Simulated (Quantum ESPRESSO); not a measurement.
# Magnetic state of CaMn2P2 from several starts, part 2 of 2

Aim: find out which collinear order of CaMn2P2 costs least.

Quantum ESPRESSO 7.5; PBE; plane waves with GBRV 1.5 PBE potentials, no spin-orbit coupling.

So far, absolute magnetization (μB): step 2 (start 1: ferro ++) 4.48; step 3 (antiferromagnetic, Kohn–Sham states 34, start moments [0.0 …) 5.73.

### Step 5. An input with a fault

One input was spoiled on purpose, to see how the program answers.

Input file pw.in:

```
&CONTROL
  calculation = 'scf'
  prefix = 'pwscf'
  outdir = './tmp'
  pseudo_dir = './pseudo'
  disk_io = 'nowf'
/
&SYSTEM
  ibrav = 0
  nat = 5
  ntyp = 3
  ecutwfc = 40
  ecutrho = 280
  nbnd = 38
  occupations = 'smearing'
  smearing = 'fd'
  degauss = 0.00367493
  nspin = 2
  starting_magnetization(1) = 0
  starting_magnetization(2) = 0.2333
  starting_magnetization(3) = 0
/
&ELECTRONS
  conv_thr = 1d-08
  electron_maxstep = 100
  mixing_beta = 0.3
/
ATOMIC_SPECIES
Ca     40.0780 ca_pbe_v1.uspp.F.UPF
Mn     54.9380 mn_pbe_v1.5.uspp.F.UPF
P      30.9738 p_pbe_v1.5.uspp.F.UPF
CELL_PARAMETERS bohr
   3.7945547274    0.0000000000    0.0000000000
  -1.8972773637    3.2861807900    0.0000000000
   0.0000000000    0.0000000000    6.7817440000
ATOMIC_POSITIONS crystal
Ca      0.0000000000    0.0000000000    0.0000000000
Mn      0.3333333300    0.6666666700    0.6166500000
Mn      0.6666666700    0.3333333300    0.3833500000
P       0.6666666700    0.3333333300    0.7180050000
P       0.3333333300    0.6666666700    0.2819950000
K_POINTS automatic
8 8 4 0 0 0
```

Started as:

```
OMP_NUM_THREADS=1 mpirun -n 2 pw.x -nk 2 -in pw.in > pw.out
```

Output:

```text
[banner, memory and clock lines left out]
Program PWSCF v.7.5 starts

     Message from routine setup:
     using ibrav=0 with symmetry is DISCOURAGED, use correct ibrav instead

     bravais-lattice index     =            0
     lattice parameter (alat)  =       3.7946  a.u.
     unit-cell volume          =      84.5656 (a.u.)^3
     number of atoms/cell      =            5
     number of atomic types    =            3
     number of electrons       =        50.00
     number of Kohn-Sham states=           38
     kinetic-energy cutoff     =      40.0000  Ry
     charge density cutoff     =     280.0000  Ry
     scf convergence threshold =      1.0E-08
     mixing beta               =       0.3000
     number of iterations used =            8  plain     mixing
     Exchange-correlation=  SLA  PW   PBX  PBC
                           (   1   4   3   4   0   0   0)

     [... lines left out ...]
     PseudoPot. # 1 for Ca read from file:
     ca_pbe_v1.uspp.F.UPF
     Pseudo is Ultrasoft + core correction, Zval = 10.0

     PseudoPot. # 2 for Mn read from file:
     mn_pbe_v1.5.uspp.F.UPF
     Pseudo is Ultrasoft + core correction, Zval = 15.0

     PseudoPot. # 3 for P  read from file:
     p_pbe_v1.5.uspp.F.UPF
     Pseudo is Ultrasoft + core correction, Zval =  5.0

     atomic species   valence    mass     pseudopotential
     Ca               10.00    40.07800     Ca( 1.00)
     Mn               15.00    54.93800     Mn( 1.00)
     P                 5.00    30.97380     P ( 1.00)

     Starting magnetic structure
     atomic species   magnetization
     Ca              0.000
     Mn              0.233
     P               0.000

     12 Sym. Ops., with inversion, found

   Cartesian axes

     site n.     atom                  positions (alat units)
         1        Ca     tau(   1) = (   0.0000000   0.0000000   0.0000000  )
         2        Mn     tau(   2) = (  -0.0000000   0.5773503   1.1020957  )
         3        Mn     tau(   3) = (   0.5000000   0.2886751   0.6851348  )
         4        P      tau(   4) = (   0.5000000   0.2886751   1.2832404  )
         5        P      tau(   5) = (  -0.0000000   0.5773503   0.5039901  )

     number of k points=    35  Fermi-Dirac smearing, width (Ry)=  0.0037

     Dense  grid:     6655 G-vectors     FFT dimensions: (  24,  24,  40)

     Smooth grid:     2913 G-vectors     FFT dimensions: (  15,  15,  27)

     Check: negative core charge=   -0.000012
     Generating pointlists ...
     new r_m :   0.3161 (alat units)  1.1996 (a.u.) for type    1
     new r_m :   0.2467 (alat units)  0.9362 (a.u.) for type    2
     new r_m :   0.2467 (alat units)  0.9362 (a.u.) for type    3

     Initial potential from superposition of free atoms

     starting charge      48.9941, renormalised to      50.0000
     Starting wfcs are   44 randomized atomic wfcs

     Self-consistent Calculation

     iteration #  1     ecut=    40.00 Ry     beta= 0.30
     Davidson diagonalization with overlap
     ethr =  1.00E-02,  avg # of iterations =  5.9

     total energy              =    -501.84033715 Ry
     estimated scf accuracy    <       3.46189988 Ry

     total magnetization       =     0.67 Bohr mag/cell
     absolute magnetization    =     0.73 Bohr mag/cell

     [... further iterations left out ...]

     iteration # 11     ecut=    40.00 Ry     beta= 0.30
     Davidson diagonalization with overlap
     ethr =  5.15E-11,  avg # of iterations =  3.3

     Magnetic moment per site  (integrated on atomic sphere of radius R)
     atom   1 (R=0.316)  charge=  6.4847  magn=  0.0001
     atom   2 (R=0.247)  charge=  9.6203  magn=  0.0000
     atom   3 (R=0.247)  charge=  9.6203  magn=  0.0000
     atom   4 (R=0.247)  charge=  1.1426  magn= -0.0000
     atom   5 (R=0.247)  charge=  1.1426  magn= -0.0000

     End of self-consistent calculation

     [... lines left out ...]
     the Fermi energy is    79.6582 ev

!    total energy              =    -502.63946798 Ry
     estimated scf accuracy    <          6.9E-09 Ry
     smearing contrib. (-TS)   =      -0.00069212 Ry
     internal energy E=F+TS    =    -502.63877586 Ry

     The total energy is F=E-TS. E is the sum of the following terms:
     one-electron contribution =      49.07661436 Ry
     hartree contribution      =     110.78647490 Ry
     xc contribution           =     -95.26068108 Ry
     ewald contribution        =    -567.24118403 Ry

     total magnetization       =     0.00 Bohr mag/cell
     absolute magnetization    =     0.00 Bohr mag/cell

     convergence has been achieved in  11 iterations
```

Wall time 9.2 s (2 MPI ranks of AMD EPYC 9R45, shared host); peak memory 0.16 GiB; 17 s of CPU time.

The run converged, but its input is faulty, so its numbers are not to be trusted.

The fault in the input: cell vectors in angstrom declared as bohr.

The two runs compared:

```tsv
quantity	this run	same start on sound input	difference
largest moment (μB)	5.125e-5	1.9008	-1.90
magnetization (μB)	0	3.944	-3.94
absolute magnetization (μB)	0	4.483	-4.48
```

One result that differs is the largest moment, 5.1e-5 μB against 1.90 μB.

### Step 6. The states side by side

An order is kept where moments of 0.15 μB or more survive with the typed signs; meshes match where a doubled cell samples the same k points as the first cell.

Orders:

```tsv
start	final state	typed order kept	energy over the lowest (meV a seeded atom)	largest site moment (μB)	net moment (μB a cell of the first run)	mesh matched	CPU time (s)
ferro ++	ferromagnetic	yes	15.31	1.901	3.944	yes	109
antiferro +-	antiferromagnetic	yes	0	2.419	0	yes	137.8
no spin polarisation	non-magnetic	-	221.1	0	0	yes	57.02
```

### Step 7. Outcome

```yaml
lowest_state_found: antiferromagnetic (from antiferro +-)
largest_site_moment: 2.42 μB
next_state_with_moments: ferromagnetic, 15.3 meV a seeded atom higher
state_without_moments: 221 meV a seeded atom higher
```

This is the lowest of 3 collinear or spinless starts, no proof of the ground state.

[Logs and program files are shortened in this print: banners, set-up blocks, solver, clock and traceback lines can be left out without a mark of their own.]

[Logs are printed without paths, hosts, clocks, repeated set-up lines and the standing remarks that a program may print on its own settings, such as how far it seeks lower states.]

[Hosts, paths, dates, database ids (printed as entryN), source tags and the programs' standing remarks are cut or masked in the printed files.]

[Where a cell is said to come from a database of computed structures, the database is the Materials Project.]
